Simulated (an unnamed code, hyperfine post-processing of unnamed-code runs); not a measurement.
# Reading the 23Na spectrum of NaGdS2

Calculated values: DFT, PBEsol+U, plane-wave PAW, default files (PAW set soft_2), collinear spin, scalar-relativistic (unnamed code), contact and point-dipole shifts scaled to 330 K with Θ = 0 K (a pure Curie law); spin-only moments, above the ordering temperature.

```
Gd S Na
1.0
    -2.00690    3.47605    0.00000
    -8.02760    0.00000    0.00000
    -2.00690    1.15868    6.62600
Gd S Na
2 4 2
Direct
  0.50000 0.25000 0.50000
  0.50000 0.75000 0.50000
  0.24257 0.12125 0.27234
  0.24257 0.62125 0.27234
  0.75743 0.37875 0.72766
  0.75743 0.87875 0.72766
  0.00000 0.00000 0.00000
  0.00000 0.50000 0.00000
```

23Na MAS at 11.7 T (131.8 MHz), 60 kHz, 330 K; contact and dipolar shift alone, no orbital or quadrupolar part; lines under 1.5 % of the strongest are left out. NMR lines, with heights relative to the strongest:

| position (ppm) | intensity |
| --- | --- |
| -3805.8 | 4.4 |
| -3350.7 | 22 |
| -2895.6 | 81 |
| -2440.5 | 100 |
| -1985.5 | 57 |
| -1530.4 | 24 |
| -1075.3 | 32 |
| -620.2 | 39 |
| -165.2 | 19 |
| 289.9 | 39 |
| 745.0 | 26 |
| 1200.1 | 16 |
| 1655.2 | 6.4 |
| 2110.2 | 2.2 |

**Question.** Which lines are isotropic ones rather than spinning sidebands, and which Na atoms give them?

Sidebands are spaced by 455 ppm (the spinning rate over the resonance of 131.8 MHz). An isotropic line need not be the tallest: it is the area-weighted centre of its own family of sidebands, and the one that stays put when the rate is changed. Isotropic shifts: -1530 ppm for atom 7 and the 1 atom equivalent to it (12 Gd through links of 90° (12) and 175° (6)), reduced anisotropy 3125 ppm.

Cost of the run (unnamed code, SCF and fields at the nuclei, PBEsol+U, spin-polarised, NaGdS2, 8 atoms, k-mesh 6×6×6, cutoff 420 eV): 54 s of wall time on 4 threads of Arm Neoverse N1, shared host.

[Logs are printed without paths, hosts, clocks, repeated set-up lines and the standing remarks that a program may print on its own settings, such as how far it seeks lower states.]

[Hosts, paths, dates, database ids (printed as entryN), source tags and the programs' standing remarks are cut or masked in the printed files.]
